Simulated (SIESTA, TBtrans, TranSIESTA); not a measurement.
**Transport through 1,5-pentanediamine between two Au chains**

The experiment to be met: break-junction conductances of alkanediamines with 2 to 8 carbon atoms on gold decay with β = 0.91 ± 0.03 per methylene group (Single-molecule circuits with well-defined molecular conductance (2006), arXiv cond-mat/0603281). Wanted: T(E) and the current-voltage curve of 1,5-pentanediamine between two Au chains. The current runs along the third cell vector; the first and last atoms are layers of the leads.

Program: SIESTA 5.4.2, TranSIESTA 5.4.2 and TBtrans 5.4.2. Level of theory: PBE, numerical atomic orbitals (DZP), PseudoDojo norm-conserving files converted to PSML; Green functions with half-infinite leads, in the first sound run; inputs show where later runs differ. Results are calculated unless marked as measured.

### 1. Starting point

The cell holds 31 atoms: 10 Au, 2 N, 14 H and 5 C. Its edges and angles: a = 12.160 Å, b = 10.491 Å, c = 33.402 Å, α = 90.0°, β = 90.0°, γ = 90.0°. Regions: left electrode layer, 3 atoms (3 Au); scattering region, 25 atoms (4 Au, 2 N, 14 H and 5 C); right electrode layer, 3 atoms (3 Au). Vacuum lies along a and b. The structure's axis is c.

As a file:

```cif
data_structure
_symmetry_space_group_name_H-M 'P 1'
_symmetry_Int_Tables_number 1
_cell_length_a 12.1601
_cell_length_b 10.4908
_cell_length_c 33.4018
_cell_angle_alpha 90.000
_cell_angle_beta 90.000
_cell_angle_gamma 90.000
_cell_volume 4261.02
loop_
_atom_site_label
_atom_site_type_symbol
_atom_site_fract_x
_atom_site_fract_y
_atom_site_fract_z
_atom_site_occupancy
Au1 Au 0.50000 0.50000 0.03892 1
Au2 Au 0.50000 0.50000 0.11676 1
Au3 Au 0.50000 0.50000 0.19460 1
Au4 Au 0.50000 0.50000 0.27244 1
Au5 Au 0.50000 0.50000 0.35028 1
N6 N 0.46331 0.45074 0.40688 1
H7 H 0.44380 0.35624 0.40712 1
H8 H 0.39327 0.49763 0.41494 1
H9 H 0.62395 0.42457 0.42743 1
H10 H 0.56859 0.57759 0.43611 1
C11 C 0.54926 0.47561 0.43632 1
H12 H 0.49350 0.33190 0.47805 1
C13 C 0.51320 0.43398 0.47816 1
H14 H 0.43799 0.48492 0.48673 1
H15 H 0.67847 0.40916 0.50062 1
C16 C 0.60321 0.46005 0.50911 1
H17 H 0.62284 0.56209 0.50933 1
H18 H 0.54788 0.31623 0.55073 1
C19 C 0.56745 0.41834 0.55104 1
H20 H 0.49194 0.46903 0.55943 1
H21 H 0.73273 0.39358 0.57399 1
C22 C 0.65733 0.44488 0.58189 1
H23 H 0.67663 0.54684 0.58250 1
N24 N 0.62119 0.40531 0.62161 1
H25 H 0.60586 0.30980 0.62170 1
H26 H 0.68321 0.41976 0.64163 1
Au27 Au 0.50000 0.50000 0.64972 1
Au28 Au 0.50000 0.50000 0.72756 1
Au29 Au 0.50000 0.50000 0.80540 1
Au30 Au 0.50000 0.50000 0.88324 1
Au31 Au 0.50000 0.50000 0.96108 1
```

### 2. Bulk run of the lead

The half-infinite leads enter through self-energies, which come from the Hamiltonian of one bulk principal layer. This run also gives the lead's Fermi level, to which the junction is matched.

Contents of ELEC.fdf:

```
SystemLabel ELEC
NumberOfAtoms 3
NumberOfSpecies 4
%block ChemicalSpeciesLabel
  1 79 Au
  2 7 N
  3 1 H
  4 6 C
%endblock ChemicalSpeciesLabel
LatticeConstant 1.0 Ang
%block LatticeVectors
  12.160075 0.000000 0.000000
  0.000000 10.490775 0.000000
  0.000000 0.000000 7.800000
%endblock LatticeVectors
AtomicCoordinatesFormat Ang
%block AtomicCoordinatesAndAtomicSpecies
  6.080037 5.245387 1.300000 1
  6.080037 5.245387 3.900000 1
  6.080037 5.245387 6.500000 1
%endblock AtomicCoordinatesAndAtomicSpecies
XC.Functional GGA
XC.Authors PBE
PAO.BasisSize DZP
PAO.EnergyShift 0.01 Ry
PAO.SplitNorm 0.15
Mesh.Cutoff 300 Ry
ElectronicTemperature 300 K
Spin non-polarized
MaxSCFIterations 200
SCF.MustConverge true
SCF.DM.Tolerance 0.0001
SCF.H.Tolerance 0.001 eV
SCF.Mixer.Method Pulay
SCF.Mixer.Weight 0.1
SCF.Mixer.History 10
WriteMullikenPop 1
%block kgrid.MonkhorstPack
  1 0 0 0.0
  0 1 0 0.0
  0 0 40 0.0
%endblock kgrid.MonkhorstPack
Diag.ParallelOverK true
TS.HS.Save true
TS.DE.Save true
```

Run with:

```sh
$ OMP_NUM_THREADS=1 mpirun -n 4 siesta ELEC.fdf > main.lead.out
```

What it wrote:

```text
[set-up: chosen lines alone; mixer, timer, moment and ruler lines and repeats of a warning are left out throughout]
                           *  WELCOME TO SIESTA  *
reinit: Reading from file ELEC.fdf
reinit: System Label: ELEC
Semicore shell(s) with  8 electrons included in the valence for Au
%block PAO.Basis                 # Define Basis set
# WARNING: This information might be incomplete!
Au                    5                    # Species label, number of l-shells
 n=5   0   1                         # n, l, Nzeta
   2.437
   1.000
 n=6   0   2                         # n, l, Nzeta
   6.130      4.444
   1.000      1.000
 n=5   1   1                         # n, l, Nzeta
   2.867
   1.000
 n=6   1   1                         # n, l, Nzeta
   6.130
   1.000
 n=5   2   2                         # n, l, Nzeta
   4.668      3.122
   1.000      1.000
N                     2                    # Species label, number of l-shells
 n=2   0   2                         # n, l, Nzeta
   3.944      2.617
   1.000      1.000
 n=2   1   2 P   1                   # n, l, Nzeta, Polarization, NzetaPol
   4.781      3.167
   1.000      1.000
H                     1                    # Species label, number of l-shells
 n=1   0   2 P   1                   # n, l, Nzeta, Polarization, NzetaPol
   5.233      3.529
   1.000      1.000
C                     2                    # Species label, number of l-shells
 n=2   0   2                         # n, l, Nzeta
   4.484      3.048
   1.000      1.000
 n=2   1   2 P   1                   # n, l, Nzeta, Polarization, NzetaPol
   5.436      3.692
   1.000      1.000
%endblock PAO.Basis
siesta: System type = chain
initatomlists: Number of atoms, orbitals, and projectors:      3    57    75
redata: Spin configuration                          = none
redata: Mesh Cutoff                                 =   300.0000 Ry
redata: Max. number of SCF Iter                     =      200
Total number of electrons:    57.000000
siesta: k-grid: Number of k-points = 21
Attempting to read DM from file... Failed...
InitMesh: MESH = 128 x 120 x 90 = 1382400
InitMesh: Mesh cutoff (required, used) =   300.000   306.231 Ry
[...]
iscf     Eharris(eV)        E_KS(eV)     FreeEng(eV)     dDmax    Ef(eV) dHmax(eV)
   scf:    1   -12036.651636   -12069.793098   -12069.800606  2.848738 -1.172460 18.852580
   scf:    2   -12085.591119   -12078.173904   -12078.185339  0.502009 -2.391121 13.353980
   scf:    3   -12088.146044   -12086.633483   -12086.642091  1.531441 -5.416164  0.913777
   scf:    4   -12086.679885   -12086.686942   -12086.702811  0.134737 -5.183337  0.360969
   scf:    5   -12086.693343   -12086.691378   -12086.706754  0.034748 -5.299786  0.046293
   scf:    6   -12086.691330   -12086.691354   -12086.706755  0.000449 -5.302882  0.051805
   scf:    7   -12086.690936   -12086.691230   -12086.706923  0.008822 -5.292056  0.012848
   scf:    8   -12086.691311   -12086.691272   -12086.706931  0.001243 -5.294544  0.003548
mix: Pulay -- inversion failed, > SVD [rank/size] 4 / 7
   scf:    9   -12086.691283   -12086.691278   -12086.706931  0.000150 -5.294807  0.002256
   scf:   10   -12086.691280   -12086.691279   -12086.706931  0.000035 -5.294868  0.001995
   scf:   11   -12086.691281   -12086.691280   -12086.706931  0.000035 -5.294928  0.001731
   scf:   12   -12086.691287   -12086.691283   -12086.706931  0.000111 -5.295080  0.000911
   scf:   13   -12086.691290   -12086.691287   -12086.706931  0.000119 -5.295320  0.000011
   scf:   14   -12086.691287   -12086.691287   -12086.706931  0.000000 -5.295319  0.000007
SCF Convergence by DM+H criterion
max |DM_out - DM_in|         :     0.0000003988
max |H_out - H_in|      (eV) :     0.0000069585
SCF cycle converged after 14 iterations
[...]
siesta: E_KS(eV) =           -12086.6913
[...]
Max    0.000003    constrained
[...]
siesta: Final energy (eV):
siesta:  Band Struct. =   -1939.779710
siesta:       Kinetic =    3495.393594
siesta:       Hartree =    9906.732450
siesta:         Edftu =       0.000000
siesta:       Eso     =       0.000000
siesta:    Ext. field =       0.000000
siesta:         Exch. =   -2005.524757
siesta:         Corr. =    -120.420089
siesta:     Bulk bias =       0.000000
siesta:   Exch.-corr. =   -2125.944846
siesta:  Ion-electron =  -23723.876868
siesta:       Ion-ion =     361.004383
siesta:       Ekinion =       0.000000
siesta: D3 dispersion =       0.000000
siesta:         Total =  -12086.691287
siesta:         Fermi =      -5.295319
[...]
WARNING: BASIS_ENTHALPY and BASIS_HARRIS_ENTHALPY files are deprecated. They will be removed in future releases.
[...]
Mulliken Atomic Populations:
Atom #   charge [q] valence [e]  Species
     1     0.000000   19.000000  Au
     2    -0.000000   19.000000  Au
     3    -0.000000   19.000000  Au
--------------------
 Total    -0.000000
[...]
Job completed
Job completed
```

Elapsed: 4.5 s, on 4 MPI ranks of Arm Neoverse V2, shared host; peak memory 0.89 GiB.

This step gave:

```yaml
free_energy: -12086.7069 eV
fermi_energy: -5.295 eV
orbitals: 57
largest_coupling_past_the_next_principal_layer: 0 eV
```

SIESTA lists orbital radii in bohr. The longest on the lead's atoms, 6.13 bohr, is 3.24 Å, so two such orbitals overlap up to 6.49 Å; the nearest atoms of layers two apart are 10.40 Å apart. The projectors of the pseudopotentials let the Hamiltonian reach a little farther than the overlap.

A principal layer may touch only the next one. The stored Hamiltonian has no element past the next layer.

(Continued in part 2 of 5.)

[Logs are printed without paths, hosts, clocks, repeated set-up lines and the standing remarks that a program may print on its own settings, such as how far it seeks lower states.]

[Hosts, paths, dates, database ids (printed as entryN), source tags and the programs' standing remarks are cut or masked in the printed files.]

[The hand estimate by Mott's formula is printed only where it lies within 25 % of the full integral.]
